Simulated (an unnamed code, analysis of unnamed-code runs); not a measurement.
# Preparing SrAl2S4 (Cccm) as a host crystal

Aim: the runs on the perfect crystal SrAl2S4 (Cccm) that a defect calculation needs first.

Program: the unnamed code. Level of theory: plane-wave PAW DFT, LDA; relaxation of the host's cell and atoms, in the first sound run; inputs show where later runs differ. Results are calculated unless marked as measured.

## 1. The structure

It takes space group Cccm (No. 66, orthorhombic). The conventional cell has a = 5.931 Å, b = 10.546 Å, c = 10.587 Å, α = 90.00°, β = 90.00°, γ = 90.00°. Sr has 8 S at 3.13 to 3.17 Å nearest. Al has 4 S at 2.24 to 2.28 Å nearest. Nearest to S lie 2 Al at 2.24 to 2.28 Å and 2 Sr at 3.13 Å. Nearest to S lie 2 Al at 2.26 Å and 2 Sr at 3.17 Å. Farther neighbours and most contacts between anions are not listed.

## 2. Host cell relaxation

Cell and atoms are relaxed together, until forces and stress fall under their thresholds.

File cell/input.yaml:

```yaml
crystal:
  lattice:
    - [2.9654553, -5.2730813, 0.0]
    - [2.9654553, 5.2730813, 0.0]
    - [0.0, 0.0, 10.5868892]
  atoms:
    - { symbol: Sr, position: [0.5, 0.5, 0.25] }
    - { symbol: Sr, position: [0.5, 0.5, 0.75] }
    - { symbol: Al, position: [0.76168998, 0.24042038, 0.0] }
    - { symbol: Al, position: [0.23831002, 0.75957962, 0.0] }
    - { symbol: Al, position: [0.75957962, 0.23831002, 0.5] }
    - { symbol: Al, position: [0.24042038, 0.76168998, 0.5] }
    - { symbol: S, position: [0.35508661, 0.17671087, 0.0] }
    - { symbol: S, position: [0.64491339, 0.82328913, 0.0] }
    - { symbol: S, position: [0.82328913, 0.64491339, 0.5] }
    - { symbol: S, position: [0.17671087, 0.35508661, 0.5] }
    - { symbol: S, position: [0.5, 0.0, 0.33887096] }
    - { symbol: S, position: [0.0, 0.5, 0.16112904] }
    - { symbol: S, position: [0.5, 0.0, 0.66112904] }
    - { symbol: S, position: [0.0, 0.5, 0.83887096] }
basis:
  ecutwfc: 420
  xc_grid: 2
hamiltonian:
  xc: lda
kpoints:
  mp_grid: { grid: [6, 6, 3] }
scf:
  occupations: { method: fixed }
  max_iter: 100
relax:
  f_tol: 0.005
  max_steps: 60
  cell: {}
output:
  forces: true
  stress: true
checkpoint:
  write: "../cell.run"
  compress: false
  write_wavefunctions: false
  write_every: 100000
```

Command:

```bash
> dft run input.yaml --threads 4 --pin off --max-ram 7536MiB --backend cpu --events-out ev --progress --plain --runs-dir out
```

Numbers of over 12 decimals in the logs are rounded to 6 here.

Output:

```text
[... repeated set-up lines and file paths are left out, and long positions are rounded to six places ...]
Engine: dft, x86_64-unknown-linux-gnu
Pseudopotentials: kind: paw
Pseudopotential: Sr, paw, valence charge 10, recommended cutoff 420 eV (normal), Sr.paw
Pseudopotential: Al, paw, valence charge 3, recommended cutoff 420 eV (normal), Al.paw
Pseudopotential: S, paw, valence charge 6, recommended cutoff 420 eV (normal), S.paw
Functional definition: SPW92
  exchange = slater_x
  correlation = pw_c
Crystal: 14 atoms, lattice volume = 331.096 Å³
Basis set: ecut = 420 eV, 6467 PW (Γ), exchange–correlation on 90×90×144 points (8 copies of the dense FFT grid, shifted against one another)
Bands: 54, of which v1, the nominal top of the filled ones, is band 40 counted from 1 (39 counted from 0)
Symmetry: 8 space group operations
Space group: Cccm (ITA 66), of the structure as read, at distance tolerance 6.9e-5 Å
k-points: 26 of 108
Non-local potential: Sr, projectors of the file, l = 0: 3, l = 1: 2, l = 2: 2
Non-local potential: Al, projectors of the file, l = 0: 2, l = 1: 2, l = 2: 1
Non-local potential: S, projectors of the file, l = 0: 2, l = 1: 2, l = 2: 2
PAW form: soft (Blöchl's): semilocal exchange-correlation on the pseudo side does not see the compensation charge
PAW frozen core: Sr, regenerated for the run's functional, and the local potential with it (the file was generated under x = pbe(κ = 0.804, μ = 0.219515), c = pbe(β = 0.066725))
PAW frozen core: Al, regenerated for the run's functional, and the local potential with it (the file was generated under x = pbe(κ = 0.804, μ = 0.219515), c = pbe(β = 0.066725))
PAW frozen core: S, regenerated for the run's functional, and the local potential with it (the file was generated under x = pbe(κ = 0.804, μ = 0.219515), c = pbe(β = 0.066725))
PAW one-centre angular grid: Sr, 110 points (default); XC on 64 Gauss nodes
PAW one-centre angular grid: Al, 110 points (default); XC on 64 Gauss nodes
PAW one-centre angular grid: S, 110 points (default); XC on 64 Gauss nodes
Initial density: superposition of atomic densities (neutral atoms: chi_scale 0, normalization atom), corrected by the library's trained network
Initial wavefunctions: pseudopotential atomic-orbital guess
Functional: x = slater, c = lda
SCF iter   1: F=—  HF=-15917.241635 eV  |F-HF|=—  |Δ(HF+E_count)|=         —  Δρ=5.08e-3  dr2=8.94e-2  ethr=1.77e-3  ⟨swp⟩=6.3  Hψ=5821  notcnv=0  defer=288
preconditioner: auto → Resta (q_TF=auto, 2.153 Å⁻¹)  ε∞=3.4  [insulator: Δε(μ)=3.598 eV  Ē_g=11.386 eV  n_scr=46 (ndim 8)  ℏωp=17.8 eV  f_vac=0.039  ε∞_Penn≈3.4]
SCF iter   2: F=—  HF=-15917.222285 eV  |F-HF|=—  |Δ(HF+E_count)|=   1.93e-2  Δρ=2.61e-3  dr2=1.95e-2  ethr=1.12e-4  ⟨swp⟩=3.1  Hψ=2208  notcnv=0  defer=311
SCF iter   3: F=—  HF=-15917.216685 eV  |F-HF|=—  |Δ(HF+E_count)|=   5.60e-3  Δρ=4.51e-4  dr2=7.55e-4  ethr=2.43e-5  ⟨swp⟩=3.6  Hψ=1894  notcnv=0  defer=182
automatic band count: iteration 3 solves 49 bands in place of 54: the levels show a gap, and the empty bands left out lie too high to hold charge; the band table lists the bands solved (type scf.n_extra_bands for more)
SCF iter   4: F=—  HF=-15917.216576 eV  |F-HF|=—  |Δ(HF+E_count)|=   1.09e-4  Δρ=7.43e-5  dr2=2.64e-5  ethr=9.43e-7  ⟨swp⟩=2.3  Hψ=1893  notcnv=0  defer=182
SCF iter   5: F=—  HF=-15917.216741 eV  |F-HF|=—  |Δ(HF+E_count)|=   1.65e-4  Δρ=1.70e-5  dr2=2.67e-6  ethr=3.30e-8  ⟨swp⟩=2.5  Hψ=2235  notcnv=0  defer=181
SCF iter   6: F=—  HF=-15917.216743 eV  |F-HF|=—  |Δ(HF+E_count)|=   1.69e-6  Δρ=6.15e-6  dr2=2.56e-7  ethr=3.34e-9  ⟨swp⟩=2.0  Hψ=1841  notcnv=0  defer=181
SCF iter   7: F=-15917.216743 eV  HF=-15917.216743 eV  |F-HF|=1.87e-10  |Δ(HF+E_count)|=   1.07e-7  Δρ=1.72e-6  dr2=1.77e-8  ethr=1.25e-10  ⟨swp⟩=5.0  Hψ=4986  notcnv=0
SCF 1 converged in 7 iterations: F = -15917.216743 eV  dr2 = 1.77e-8
  greatest PAW one-centre occupation: 0.986 electrons in one spin orbital (limit 2), on the Sr atom at site 1 (counted from 0), in its partial waves of l = 0
relax step   1: F+E_penalty+E_count = -15917.21674271 eV  Δ(F+E_penalty+E_count) = +0.000e0 eV  max|allowed force component| = 1.676e-1 eV/Å  Δτ_max = 0.0000 Å  P = -2.344 GPa  Ω = 331.096 Å³  (7 SCF iters, dr2 threshold 1.00e-7 eV, accepted)
[... the SCF cycles and remarks between the steps are left out from here to the last step ...]
relax step   2: F+E_penalty+E_count = -15917.34467589 eV  Δ(F+E_penalty+E_count) = -1.279e-1 eV  max|allowed force component| = 2.679e-1 eV/Å  Δτ_max = 0.0998 Å  P = +1.428 GPa  Ω = 296.288 Å³  energy of the carried Pulay correction = +3.894e-3 eV  (6 SCF iters, dr2 threshold 1.40e-6 eV, accepted)
relax step   3: F+E_penalty+E_count = -15917.43400328 eV  Δ(F+E_penalty+E_count) = -8.933e-2 eV  max|allowed force component| = 2.185e-2 eV/Å  Δτ_max = 0.0471 Å  P = -0.263 GPa  Ω = 309.676 Å³  energy of the carried Pulay correction = +2.346e-3 eV  (6 SCF iters, dr2 threshold 1.40e-6 eV, accepted)
relax step   4: F+E_penalty+E_count = -15917.43578562 eV  Δ(F+E_penalty+E_count) = -1.782e-3 eV  max|allowed force component| = 1.732e-2 eV/Å  Δτ_max = 0.0047 Å  P = -0.037 GPa  Ω = 308.069 Å³  energy of the carried Pulay correction = +2.529e-3 eV  (5 SCF iters, dr2 threshold 1.87e-7 eV, accepted)
relax step   5: F+E_penalty+E_count = -15917.43591727 eV  Δ(F+E_penalty+E_count) = -1.316e-4 eV  max|allowed force component| = 1.235e-2 eV/Å  Δτ_max = 0.0014 Å  P = +0.009 GPa  Ω = 307.851 Å³  energy of the carried Pulay correction = +2.553e-3 eV  (4 SCF iters, dr2 threshold 1.87e-8 eV, accepted)
relax step   6: F+E_penalty+E_count = -15917.43597724 eV  Δ(F+E_penalty+E_count) = -5.997e-5 eV  max|allowed force component| = 1.358e-3 eV/Å  Δτ_max = 0.0029 Å  P = -0.005 GPa  Ω = 307.930 Å³  energy of the carried Pulay correction = +2.544e-3 eV  (4 SCF iters, dr2 threshold 9.54e-9 eV, accepted)
Basis set: ecut = 420 eV, 5951 PW (Γ), exchange–correlation on 80×80×144 points (8 copies of the dense FFT grid, shifted against one another)
Initial wavefunctions: pseudopotential atomic-orbital guess (no wavefunctions were taken with the density)
iter 1 solved again at ethr=4.01e-7 eV; its pass at ethr=3.10e-3 eV (dr2=3.21e-4 eV) is discarded
SCF iter   1: F=—  HF=-15917.434040 eV  |F-HF|=—  |Δ(HF+E_count)|=         —  Δρ=4.20e-5  dr2=5.74e-7  ethr=4.01e-7  ⟨swp⟩=3.9  Hψ=9670  notcnv=0  defer=310
SCF iter   2: F=—  HF=-15917.434185 eV  |F-HF|=—  |Δ(HF+E_count)|=   1.45e-4  Δρ=2.21e-5  dr2=1.55e-7  ethr=7.17e-10  ⟨swp⟩=3.5  Hψ=2849  notcnv=0  defer=309
SCF iter   3: F=—  HF=-15917.434185 eV  |F-HF|=—  |Δ(HF+E_count)|=   3.08e-7  Δρ=9.88e-7  dr2=2.35e-9  ethr=1.94e-10  ⟨swp⟩=2.0  Hψ=2241  notcnv=0  defer=309
SCF iter   4: F=—  HF=-15917.434185 eV  |F-HF|=—  |Δ(HF+E_count)|=  3.38e-10  Δρ=2.45e-7  dr2=1.94e-10  ethr=2.94e-12  ⟨swp⟩=2.0  Hψ=2129  notcnv=0  defer=309
SCF iter   5: F=-15917.434185 eV  HF=-15917.434185 eV  |F-HF|=5.46e-12  |Δ(HF+E_count)|=  7.28e-12  Δρ=6.94e-8  dr2=2.82e-11  ethr=1.00e-12  ⟨swp⟩=4.0  Hψ=4602  notcnv=0
SCF 7 converged in 5 iterations: F = -15917.434185 eV  dr2 = 2.82e-11
relax step   7: F+E_penalty+E_count = -15917.43418512 eV  Δ(F+E_penalty+E_count) = +1.792e-3 eV  max|allowed force component| = 1.214e-3 eV/Å  Δτ_max = 0.0000 Å  P = -0.013 GPa  Ω = 307.930 Å³  stress off target by 1.39e-2 GPa  SCF on the basis re-selected at this cell (its energy is not comparable with the rows above)  (5 SCF iters)
basis re-selected at this cell: Δ(F+E_penalty+E_count) = +1.792e-3 eV, ΔP = -0.008 GPa vs the last step (what re-selecting the basis moved, of the pressure what is left beyond the Pulay correction that the steps carried, after the strain that the cell walked [...]
SCF converged after 5 iterations
Free energy (F): -15917.434185 eV
Harris-Foulkes:  -15917.434185 eV  (|F-HF|=5.46e-12)
Internal energy: -15917.434185 eV  (E = F + TS)
E sigma→0 (E₀):  -15917.434185 eV
Fermi energy:    4.678320 eV
--- Per-component energies (eV) ---
  E_band       = -230.083356
  E_kinetic    = 1456.075698
  E_local      = -2528.481059  (includes V_loc(G=0)·N_el)
  E_nonlocal   = 690.508012
  E_hartree    = 726.299531
  E_xc         = -1278.825348
  E_vxc        = -1153.401895  (∫ρ·V_xc dr)
  E_paw        = -11518.590910  (= ΣΔE_a)
  E_vpaw       = -147.382991  (= ΣTr[D̂ρ^β])
  E_aug_tail   = -0.000008  (compensation charges beyond the density's cutoff)
  E_ewald      = -3466.456818
  E_core_change = 2.036717  (= ΣΔE_core)
  E_smearing   = -0.000000  (= −TS)
  E_closure    = -0.000000  (closes the sum)
  Σ components = -15917.434185   (vs F -15917.434185, Δ=0.00e0)
--- Forces (eV/Å), atoms counted from 1 ---
  atom   1  Sr     0.00000000     0.00000000     0.00000000
  atom   2  Sr     0.00000000     0.00000000     0.00000000
  atom   3  Al    -0.00059448    -0.00025512     0.00000000
  atom   4  Al     0.00059448     0.00025512     0.00000000
  atom   5  Al     0.00059448    -0.00025512     0.00000000
  atom   6  Al    -0.00059448     0.00025512     0.00000000
  atom   7  S     -0.00117024    -0.00121411     0.00000000
  atom   8  S      0.00117024     0.00121411     0.00000000
  atom   9  S      0.00117024    -0.00121411     0.00000000
  atom  10  S     -0.00117024     0.00121411     0.00000000
  atom  11  S      0.00000000    -0.00000000     0.00072432
  atom  12  S      0.00000000     0.00000000    -0.00072432
  atom  13  S      0.00000000     0.00000000    -0.00072432
  atom  14  S      0.00000000     0.00000000     0.00072432
  max |Σ_I F_I| component: 7.45e-20 eV/Å
--- Stress (GPa, compression-positive) ---
       -0.012439       0.000000       0.000000
        0.000000      -0.011666       0.000000
        0.000000       0.000000      -0.013925
  P = ⅓ Tr σ = -0.0127 GPa (-0.127 kbar)
--- Relaxed structure (6 steps of the walk, 6 accepted, 1 SCFs on fresh bases) ---
  F+E_penalty+E_count = -15917.43418512 eV   max|allowed force component| = 1.214e-3 eV/Å   (the final SCF, on the basis selected at the relaxed cell)
  cell:  # Å, volume = 307.9296 Å³
    - [2.936829, -5.105510, 0.0]
    - [2.936829, 5.105510, 0.0]
    - [0.0, 0.0, 10.268421]
  atoms:
    - { symbol: Sr, position: [0.500000, 0.500000, 0.25] }
    - { symbol: Sr, position: [0.500000, 0.500000, 0.75] }
    - { symbol: Al, position: [0.763347, 0.239293, 0] }
    - { symbol: Al, position: [0.236653, 0.760707, 0] }
    - { symbol: Al, position: [0.760707, 0.236653, 0.5] }
    - { symbol: Al, position: [0.239293, 0.763347, 0.5] }
    - { symbol: S, position: [0.351274, 0.183664, 0] }
    - { symbol: S, position: [0.648726, 0.816336, 0] }
    - { symbol: S, position: [0.816336, 0.648726, 0.5] }
    - { symbol: S, position: [0.183664, 0.351274, 0.5] }
    - { symbol: S, position: [0.500000, 0.0, 0.333396] }
    - { symbol: S, position: [0.0, 0.500000, 0.166604] }
    - { symbol: S, position: [0.500000, 0.0, 0.666604] }
    - { symbol: S, position: [0.0, 0.500000, 0.833396] }
```

It took 20 s on 4 threads of Intel Xeon 6975P-C (Granite Rapids), shared host; peak memory 0.97 GiB.

The steps of the relaxation:

| step | energy less that of the first step (eV) | largest force component (eV/Å) | pressure (GPa) | volume (Å³) |
| --- | --- | --- | --- | --- |
| 1 | 0.0000 | 0.1676 | -2.34 | 331.10 |
| 2 | -0.1279 | 0.2679 | 1.43 | 296.29 |
| 3 | -0.2173 | 0.0218 | -0.26 | 309.68 |
| 4 | -0.2190 | 0.0173 | -0.04 | 308.07 |
| 5 | -0.2192 | 0.0124 | 0.01 | 307.85 |
| 6 | -0.2192 | 0.0014 | 0.00 | 307.93 |
| 7* | -0.2174 | 0.0012 | -0.01 | 307.93 |

Relaxation steps marked * repeat the geometry before them on a plane-wave basis chosen anew for their cell, so energy and pressure can jump there.

The run keeps the 8 symmetry operations that it works with, so distortions that break them were not tested.

| conventional cell, symmetrised | before | after | change |
| --- | --- | --- | --- |
| a (Å) | 5.931 | 5.874 | -1.0 % |
| b (Å) | 10.546 | 10.211 | -3.2 % |
| c (Å) | 10.587 | 10.268 | -3.0 % |
| volume (Å³/atom) | 23.65 | 21.99 | -7.0 % |

The atoms that moved most (Å, as changes of fractional coordinates times the final cell):

| atom | dx | dy | dz | length |
| --- | --- | --- | --- | --- |
| S13 | 0.000 | 0.000 | 0.056 | 0.056 |
| S14 | 0.000 | 0.000 | -0.056 | 0.056 |
| S11 | 0.000 | 0.000 | -0.056 | 0.056 |
| S12 | 0.000 | 0.000 | 0.056 | 0.056 |
| S7 | 0.009 | 0.055 | 0.000 | 0.056 |
| S10 | 0.009 | -0.055 | 0.000 | 0.056 |
| S9 | -0.009 | 0.055 | 0.000 | 0.056 |
| S8 | -0.009 | -0.055 | 0.000 | 0.056 |

Numbers from this step:

- pressure: -0.01268 GPa

The relaxation ends with a largest force component of 0.0012 eV/Å and a pressure of -0.01 GPa.

## 3. Primitive cell on a dense mesh

A dense mesh gives the host's converged energy, against which the supercell's sampling is tested.

This step: plane-wave PAW DFT, LDA; single point of the host's primitive cell on a dense mesh (unnamed code).

File dense/input.yaml:

```yaml
crystal:
  lattice:
    - [2.9368291447, -5.1055103776, 0.0]
    - [2.9368291447, 5.1055103776, 0.0]
    - [0.0, 0.0, 10.2684208001]
  atoms:
    - { symbol: Sr, position: [0.5, 0.5, 0.25] }
    - { symbol: Sr, position: [0.5, 0.5, 0.75] }
    - { symbol: Al, position: [0.7633470908, 0.2392925612, 0.0] }
    - { symbol: Al, position: [0.2366529092, 0.7607074388, 0.0] }
    - { symbol: Al, position: [0.7607074388, 0.2366529092, 0.5] }
    - { symbol: Al, position: [0.2392925612, 0.7633470908, 0.5] }
    - { symbol: S, position: [0.3512741312, 0.1836644253, 0.0] }
    - { symbol: S, position: [0.6487258688, 0.8163355747, 0.0] }
    - { symbol: S, position: [0.8163355747, 0.6487258688, 0.5] }
    - { symbol: S, position: [0.1836644253, 0.3512741312, 0.5] }
    - { symbol: S, position: [0.5, 0.0, 0.3333962023] }
    - { symbol: S, position: [0.0, 0.5, 0.1666037977] }
    - { symbol: S, position: [0.5, 0.0, 0.6666037977] }
    - { symbol: S, position: [0.0, 0.5, 0.8333962023] }
basis:
  ecutwfc: 420
  xc_grid: 2
hamiltonian:
  xc: lda
kpoints:
  mp_grid: { grid: [6, 6, 3] }
scf:
  occupations: { method: fermi_dirac, width: 0.01 }
  max_iter: 80
```

Output:

```text
[...]
Crystal: 14 atoms, lattice volume = 307.930 Å³
Basis set: ecut = 420 eV, 5951 PW (Γ), exchange–correlation on 80×80×144 points (8 copies of the dense FFT grid, shifted against one another)
Bands: 54, of which v1, the nominal top of the filled ones, is band 40 counted from 1 (39 counted from 0)
Symmetry: 8 space group operations
[...]
k-points: 26 of 108
[...]
SCF iter   1: F=—  HF=-15917.458233 eV  |F-HF|=—  |Δ(HF+E_count)|=         —  Δρ=5.26e-3  dr2=8.42e-2  ethr=1.77e-3  ⟨swp⟩=9.9  Hψ=8277  notcnv=0  defer=15
[...]
SCF iter   7: F=-15917.434185 eV  HF=-15917.434185 eV  |F-HF|=2.33e-8  |Δ(HF+E_count)|=   1.96e-7  Δρ=3.00e-6  dr2=4.65e-8  ethr=3.85e-10  ⟨swp⟩=3.0  Hψ=2966  notcnv=0
SCF 1 converged in 7 iterations: F = -15917.434185 eV  dr2 = 4.65e-8
[...]
SCF converged after 7 iterations
Free energy (F): -15917.434185 eV
[...]
Internal energy: -15917.434185 eV  (E = F + TS)
E sigma→0 (E₀):  -15917.434185 eV
Fermi energy:    6.488685 eV
[...]
```

Wall time 3.1 s (4 threads); peak memory 0.9 GiB.

In the SCF lines HF is the Harris–Foulkes energy and dr2 the Hartree energy of the density residual, in eV; the loop may stop once dr2 is under the threshold and the program's other checks hold. Hψ counts applications of the Hamiltonian.

[end of part 1 of 3]

[Logs are printed without paths, hosts, clocks, repeated set-up lines and the standing remarks that a program may print on its own settings, such as how far it seeks lower states.]

[Hosts, paths, dates, database ids (printed as entryN), source tags and the programs' standing remarks are cut or masked in the printed files.]

[Runs of the host that timed out are not shown.]

[For some hosts the program warned that the k-mesh of the response run may be too coarse for force constants and the static dielectric constant; such warnings are not always shown.]
